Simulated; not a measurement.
# Collinear magnetic orders of LaNiO3, part 2 of 2

Does LaNiO3 prefer parallel or opposed moments?

Plane-wave spin-polarised DFT; first run at PBEsol with U = 6 eV on Ni d; each input names its own settings.

So far, largest site moment (μB): step 2 (start 1: ferro ++) 1.24; step 3 (run 2 (antiferro +−)) 1.05.

## (4) Start 3: antiferro q=(1/2,1/2,1/2) +−+−

Level of this step: PBEsol with U = 6 eV on Ni d; plane-wave spin-polarised DFT, collinear, default PAW files, self-consistent single point.

Wavevectors q are in fractions of the reciprocal vectors of the first cell as typed.

To compare like with like, the orbital state of the lowest run so far is carried over.

This order needs a doubled cell of 20 atoms.

input.yaml reads:

```yaml
crystal:
  lattice:
    - [5.4536, 3.148637428, 8.7374666666]
    - [0.0, 3.148637428, 8.7374666666]
    - [2.7268, -1.5743187141, 8.7374666666]
  atoms:
    - { symbol: La, position: [0.875, 0.25, 0.25] }
    - { symbol: La, position: [0.375, 0.25, 0.25] }
    - { symbol: La, position: [0.625, 0.75, 0.75] }
    - { symbol: La, position: [0.125, 0.75, 0.75] }
    - { symbol: Ni, position: [0.0, 0.0, 0.0], spin: 2.0 }
    - { symbol: Ni, position: [0.5, 0.0, 0.0], spin: -2.0 }
    - { symbol: Ni, position: [0.75, 0.5, 0.5], spin: 2.0 }
    - { symbol: Ni, position: [0.25, 0.5, 0.5], spin: -2.0 }
    - { symbol: O, position: [0.9217, 0.7033, 0.25] }
    - { symbol: O, position: [0.4217, 0.7033, 0.25] }
    - { symbol: O, position: [0.375, 0.7967, 0.7033] }
    - { symbol: O, position: [0.875, 0.7967, 0.7033] }
    - { symbol: O, position: [0.8283, 0.25, 0.7967] }
    - { symbol: O, position: [0.3283, 0.25, 0.7967] }
    - { symbol: O, position: [0.5783, 0.2967, 0.75] }
    - { symbol: O, position: [0.0783, 0.2967, 0.75] }
    - { symbol: O, position: [0.125, 0.2033, 0.2967] }
    - { symbol: O, position: [0.625, 0.2033, 0.2967] }
    - { symbol: O, position: [0.6717, 0.75, 0.2033] }
    - { symbol: O, position: [0.1717, 0.75, 0.2033] }
magnetization:
  spin_polarized: true
kpoints:
  mp_grid: { grid: [4, 8, 8] }
hamiltonian:
  xc: pbesol
  hubbard:
    occupation_matrices:
      a2_more:
        matrix:
          - [0.9959, 0.0, 0.0, 0.0, 0.0]
          - [0.0, 0.9246, 0.0, 0.0289, -0.0442]
          - [0.0, 0.0, 0.9246, -0.0442, -0.0289]
          - [0.0, 0.0289, -0.0442, 0.9575, 0.0]
          - [0.0, -0.0442, -0.0289, 0.0, 0.9575]
      a2_less:
        matrix:
          - [0.9944, 0.0, 0.0, 0.0, 0.0]
          - [0.0, 0.5151, 0.0, 0.1141, -0.3262]
          - [0.0, 0.0, 0.5151, -0.3262, -0.1141]
          - [0.0, 0.1141, -0.3262, 0.7454, 0.0]
          - [0.0, -0.3262, -0.1141, 0.0, 0.7454]
      a3_more:
        matrix:
          - [0.9959, 0.0, 0.0, 0.0, 0.0]
          - [0.0, 0.9246, 0.0, -0.0289, -0.0442]
          - [0.0, 0.0, 0.9246, -0.0442, 0.0289]
          - [0.0, -0.0289, -0.0442, 0.9575, 0.0]
          - [0.0, -0.0442, 0.0289, 0.0, 0.9575]
      a3_less:
        matrix:
          - [0.9944, 0.0, 0.0, 0.0, 0.0]
          - [0.0, 0.5151, 0.0, -0.1141, -0.3262]
          - [0.0, 0.0, 0.5151, -0.3262, 0.1141]
          - [0.0, -0.1141, -0.3262, 0.7454, 0.0]
          - [0.0, -0.3262, 0.1141, 0.0, 0.7454]
    sites:
      - { site: 4, l: d, u_eff: 6.0, starting_ns: [{ spin: up, occupation_matrix: a2_more }, { spin: down, occupation_matrix: a2_less }] }
      - { site: 5, l: d, u_eff: 6.0, starting_ns: [{ spin: up, occupation_matrix: a2_less }, { spin: down, occupation_matrix: a2_more }] }
      - { site: 6, l: d, u_eff: 6.0, starting_ns: [{ spin: up, occupation_matrix: a3_more }, { spin: down, occupation_matrix: a3_less }] }
      - { site: 7, l: d, u_eff: 6.0, starting_ns: [{ spin: up, occupation_matrix: a3_less }, { spin: down, occupation_matrix: a3_more }] }
    projectors: ortho-atomic
scf:
  occupations: { method: fermi_dirac, width: 0.1 }
  lower_state_search: "off"
checkpoint:
  write: ground.run
  compress: false
  write_wavefunctions: false
  write_every: 100000
```

On the command line:

```
$ dft run input.yaml --threads 8 --pin off --max-ram 16384MiB --backend cpu --events-out ev --progress --plain --runs-dir out
```

Numbers of over 12 decimals in the logs are rounded to 6 here.

The program printed:

```text
[...]
Free energy (F): -54599.146171 eV
[...]
Internal energy: -54599.041937 eV  (E = F + TS)
E sigma→0 (E₀):  -54599.094054 eV
Entropy (-TS):   -0.104234 eV (-5.212 meV/atom)
Fermi energy:    12.459238 eV
[...]
--- Specified on-site occupations, and those of the state reported ---
  electrons in the specified blocks: 33.1020 specified, 33.2238 found
[...]
Occupation matrices written to <dir>
[key lines of the parts left out:]
SCF converged after 19 iterations
Magnetization: 0.0000 μB (94.0000 up, 94.0000 down)
```

Elapsed: 31 s, on 8 threads of Arm Neoverse V2, shared host; peak memory 2.4 GiB; 4 min of CPU time.

Site moment by atom:

```
atom  site moment (μB)
 La1              0.00
 La2              0.00
 La3              0.00
 La4              0.00
 Ni5              1.15
 Ni6             -1.15
 Ni7              1.15
 Ni8             -1.15
  O9             -0.12
 O10              0.12
 O11             -0.12
 O12              0.12
 O13             -0.12
 O14              0.12
 O15              0.00
 O16              0.00
 O17              0.00
 O18              0.00
 O19              0.00
 O20              0.00
```

The run ends antiferromagnetic, with moments up to 1.15 μB, 28.6 meV an atom above the first run in free energy.

## (5) Run 4 (antiferro q=(0,1/2,1/2) +−−+)

A self-consistent run from these starting moments shows which magnetic state they lead to.

The shells start from the occupation matrices of the lowest run so far, in the hope that the orders share one orbital state.

This order needs a doubled cell of 20 atoms.

This run holds the same structure in another cell (a 10.770 → 5.385 Å, b 9.287 → 10.770 Å, α 34.1 → 30.4°, β 30.4 → 55.6°, γ 30.4 → 60.8°).

input.yaml reads:

```yaml
crystal:
  lattice:
    - [2.7268, 1.574318714, 4.3687333333]
    - [-5.4536, 3.148637428, 8.7374666666]
    - [-2.7268, -1.5743187141, 8.7374666666]
  atoms:
    - { symbol: La, position: [0.25, 0.0, 0.25] }
    - { symbol: La, position: [0.25, 0.5, 0.25] }
    - { symbol: La, position: [0.75, 0.0, 0.75] }
    - { symbol: La, position: [0.75, 0.5, 0.75] }
    - { symbol: Ni, position: [0.0, 0.0, 0.0], spin: 2.0 }
    - { symbol: Ni, position: [0.0, 0.5, 0.0], spin: -2.0 }
    - { symbol: Ni, position: [0.5, 0.0, 0.5], spin: -2.0 }
    - { symbol: Ni, position: [0.5, 0.5, 0.5], spin: 2.0 }
    - { symbol: O, position: [0.7967, 0.22665, 0.25] }
    - { symbol: O, position: [0.7967, 0.72665, 0.25] }
    - { symbol: O, position: [0.25, 0.0467, 0.7033] }
    - { symbol: O, position: [0.25, 0.5467, 0.7033] }
    - { symbol: O, position: [0.7033, 0.72665, 0.7967] }
    - { symbol: O, position: [0.7033, 0.22665, 0.7967] }
    - { symbol: O, position: [0.2033, 0.77335, 0.75] }
    - { symbol: O, position: [0.2033, 0.27335, 0.75] }
    - { symbol: O, position: [0.75, 0.9533, 0.2967] }
    - { symbol: O, position: [0.75, 0.4533, 0.2967] }
    - { symbol: O, position: [0.2967, 0.27335, 0.2033] }
    - { symbol: O, position: [0.2967, 0.77335, 0.2033] }
magnetization:
  spin_polarized: true
kpoints:
  mp_grid: { grid: [8, 4, 8] }
hamiltonian:
  xc: pbesol
  hubbard:
    occupation_matrices:
      a2_more:
        matrix:
          - [0.9959, 0.0, 0.0, 0.0, 0.0]
          - [0.0, 0.9246, 0.0, 0.0289, -0.0442]
          - [0.0, 0.0, 0.9246, -0.0442, -0.0289]
          - [0.0, 0.0289, -0.0442, 0.9575, 0.0]
          - [0.0, -0.0442, -0.0289, 0.0, 0.9575]
      a2_less:
        matrix:
          - [0.9944, 0.0, 0.0, 0.0, 0.0]
          - [0.0, 0.5151, 0.0, 0.1141, -0.3262]
          - [0.0, 0.0, 0.5151, -0.3262, -0.1141]
          - [0.0, 0.1141, -0.3262, 0.7454, 0.0]
          - [0.0, -0.3262, -0.1141, 0.0, 0.7454]
      a3_more:
        matrix:
          - [0.9959, 0.0, 0.0, 0.0, 0.0]
          - [0.0, 0.9246, 0.0, -0.0289, -0.0442]
          - [0.0, 0.0, 0.9246, -0.0442, 0.0289]
          - [0.0, -0.0289, -0.0442, 0.9575, 0.0]
          - [0.0, -0.0442, 0.0289, 0.0, 0.9575]
      a3_less:
        matrix:
          - [0.9944, 0.0, 0.0, 0.0, 0.0]
          - [0.0, 0.5151, 0.0, -0.1141, -0.3262]
          - [0.0, 0.0, 0.5151, -0.3262, 0.1141]
          - [0.0, -0.1141, -0.3262, 0.7454, 0.0]
          - [0.0, -0.3262, 0.1141, 0.0, 0.7454]
    sites:
      - { site: 4, l: d, u_eff: 6.0, starting_ns: [{ spin: up, occupation_matrix: a2_more }, { spin: down, occupation_matrix: a2_less }] }
      - { site: 5, l: d, u_eff: 6.0, starting_ns: [{ spin: up, occupation_matrix: a2_less }, { spin: down, occupation_matrix: a2_more }] }
      - { site: 6, l: d, u_eff: 6.0, starting_ns: [{ spin: up, occupation_matrix: a3_less }, { spin: down, occupation_matrix: a3_more }] }
      - { site: 7, l: d, u_eff: 6.0, starting_ns: [{ spin: up, occupation_matrix: a3_more }, { spin: down, occupation_matrix: a3_less }] }
    projectors: ortho-atomic
scf:
  occupations: { method: fermi_dirac, width: 0.1 }
  lower_state_search: "off"
checkpoint:
  write: ground.run
  compress: false
  write_wavefunctions: false
  write_every: 100000
```

The program printed:

```text
[...]
Crystal: 20 atoms, lattice volume = 225.052 Å³
Basis set: ecut = 420 eV, 4381 PW (Γ), FFT grids on a1, a2−a3, −a1+a3
Bands: 118, of which v1, the nominal top of the filled ones, is band 94 counted from 1 (93 counted from 0)
Symmetry: 4 space group operations
[...]
k-points: 86 of 256
[...]
Starting moments: Σ|m| = 8 μB on 4 of 20 sites
[...]
Free energy (F): -54599.260296 eV
[...]
Internal energy: -54599.133369 eV  (E = F + TS)
E sigma→0 (E₀):  -54599.196832 eV
Entropy (-TS):   -0.126927 eV (-6.346 meV/atom)
Fermi energy:    12.565539 eV
[...]
--- Specified on-site occupations, and those of the state reported ---
  electrons in the specified blocks: 33.1020 specified, 33.1967 found
[...]
Occupation matrices written to <dir>
[key lines of the parts left out:]
SCF converged after 18 iterations
Magnetization: 0.0000 μB (94.0000 up, 94.0000 down)
```

The job ended after 42 s (8 threads; peak memory 4.1 GiB; 5.5 min of CPU time).

The run ends antiferromagnetic, with moments up to 1.18 μB, 22.9 meV an atom above the first run in free energy.

## (6) Run 5 (antiferro q=(0,1/2,1/2) +−+−)

To compare like with like, the orbital state of the lowest run so far is carried over.

This order needs a doubled cell of 20 atoms.

Edit input.yaml of step 5 so:

```diff
@@ -12,4 +12,4 @@
     - { symbol: Ni, position: [0.0, 0.5, 0.0], spin: -2.0 }
-    - { symbol: Ni, position: [0.5, 0.0, 0.5], spin: -2.0 }
-    - { symbol: Ni, position: [0.5, 0.5, 0.5], spin: 2.0 }
+    - { symbol: Ni, position: [0.5, 0.0, 0.5], spin: 2.0 }
+    - { symbol: Ni, position: [0.5, 0.5, 0.5], spin: -2.0 }
     - { symbol: O, position: [0.7967, 0.22665, 0.25] }
@@ -65,4 +65,4 @@
       - { site: 5, l: d, u_eff: 6.0, starting_ns: [{ spin: up, occupation_matrix: a2_less }, { spin: down, occupation_matrix: a2_more }] }
-      - { site: 6, l: d, u_eff: 6.0, starting_ns: [{ spin: up, occupation_matrix: a3_less }, { spin: down, occupation_matrix: a3_more }] }
-      - { site: 7, l: d, u_eff: 6.0, starting_ns: [{ spin: up, occupation_matrix: a3_more }, { spin: down, occupation_matrix: a3_less }] }
+      - { site: 6, l: d, u_eff: 6.0, starting_ns: [{ spin: up, occupation_matrix: a3_more }, { spin: down, occupation_matrix: a3_less }] }
+      - { site: 7, l: d, u_eff: 6.0, starting_ns: [{ spin: up, occupation_matrix: a3_less }, { spin: down, occupation_matrix: a3_more }] }
     projectors: ortho-atomic
```

The program printed:

```text
[...]
Crystal: 20 atoms, lattice volume = 225.052 Å³
Basis set: ecut = 420 eV, 4381 PW (Γ), FFT grids on a1, a2−a3, −a1+a3
Bands: 118, of which v1, the nominal top of the filled ones, is band 94 counted from 1 (93 counted from 0)
Symmetry: 4 space group operations
[...]
k-points: 86 of 256
[...]
Starting moments: Σ|m| = 8 μB on 4 of 20 sites
[...]
Free energy (F): -54598.756072 eV
[...]
Internal energy: -54598.566108 eV  (E = F + TS)
E sigma→0 (E₀):  -54598.661090 eV
Entropy (-TS):   -0.189964 eV (-9.498 meV/atom)
Fermi energy:    12.483903 eV
[...]
--- Specified on-site occupations, and those of the state reported ---
  electrons in the specified blocks: 33.1020 specified, 33.2974 found
[...]
Occupation matrices written to <dir>
[key lines of the parts left out:]
SCF converged after 24 iterations
Magnetization: 0.0000 μB (94.0000 up, 94.0000 down)
```

The job ended after 54 s (8 threads; peak memory 4.3 GiB; 7.1 min of CPU time).

The run ends antiferromagnetic, with moments up to 1.12 μB, 48.1 meV an atom above the first run in free energy.

## (7) Energies of the orders

Lowest of the starts tried; no proof of the ground state. Ranking, by row:

```
                   typed order        final state  order kept  energy over the lowest (meV an atom)  energy (meV a magnetic atom)  largest moment (μB)  net moment (μB a cell)  atoms
                      ferro ++      ferromagnetic         yes                                     0                             0                1.236                   2.001     10
  antiferro q=(0,1/2,1/2) +--+  antiferromagnetic         yes                                 22.93                         114.6                1.178                       0     20
antiferro q=(1/2,1/2,1/2) +-+-  antiferromagnetic         yes                                 28.63                         143.2                1.148                       0     20
  antiferro q=(0,1/2,1/2) +-+-  antiferromagnetic         yes                                 48.14                         240.7                1.125                       0     20
                  antiferro +-  antiferromagnetic         yes                                  80.4                           402                1.045                       0     10
```

## (8) Do the couplings give these energies?

Couplings from a run on the lowest state (constrained moments), the nearest shells, then any above a tenth of the largest J:

```
 pair  distance (Å)  mean J (meV)  range within the shell (meV)
Ni–Ni          3.83          28.1                             0
Ni–Ni          5.39         -1.68                             0
Ni–Ni          5.45         -1.96                             0
Ni–Ni          6.55         0.196                             0
Ni–Ni          6.67         0.190                             0
Ni–Ni          7.66         0.104                             0
Ni–Ni          8.53       -0.0146                             0
Ni–Ni          8.61       -0.0804                             0
```

With E = −Σ J e·e over ordered pairs, summed pair by pair out to 11.50 Å, the orders cost (meV a magnetic atom):

```
                   typed order  self-consistent  from the couplings
                      ferro ++              0.0                 0.0
  antiferro q=(0,1/2,1/2) +--+            114.6                83.8
antiferro q=(1/2,1/2,1/2) +-+-            143.2               147.1
  antiferro q=(0,1/2,1/2) +-+-            240.7               190.2
                  antiferro +-            402.0               331.4
```

## (9) Summary of results

```
lowest state found                : ferromagnetic (typed ferro ++)
largest site moment in that state : 1.24 μB
net moment a cell in that state   : 2 μB
next state                        : antiferromagnetic, 115 meV a magnetic atom higher
```

**Reading.** Of the runs that finished, the ferromagnetic state from the start «ferro ++» lies lowest, with moments up to 1.24 μB, 115 meV a magnetic atom below the next, an antiferromagnetic state. The couplings rank the orders as the self-consistent runs do; the largest miss is 70.6 meV, on an order at 402 meV.

Caveats: Only free energies at a smearing of 0.1 eV are compared; with states at the Fermi level the differences shift at zero width. Only 5 distinct collinear end states were compared; further patterns, canted and longer-period orders are not in the ranking. The cell is a database entry; whether it is the phase that this substance takes at low temperature was not checked, so the results belong to this structure alone. This state has no gap, for one spin at least. Whether the real crystal is a metal was not checked: correlation or a distortion that this level or cell lacks can open a gap in such compounds, and a U can create order in a metal.

[Logs and program files are shortened in this print: banners, set-up blocks, solver, clock and traceback lines can be left out without a mark of their own.]

[Logs are printed without paths, hosts, clocks, repeated set-up lines and the standing remarks that a program may print on its own settings, such as how far it seeks lower states.]

[Hosts, paths, dates, database ids (printed as entryN), source tags and the programs' standing remarks are cut or masked in the printed files.]

[Where a cell is said to come from a database of computed structures, the database is the Materials Project.]
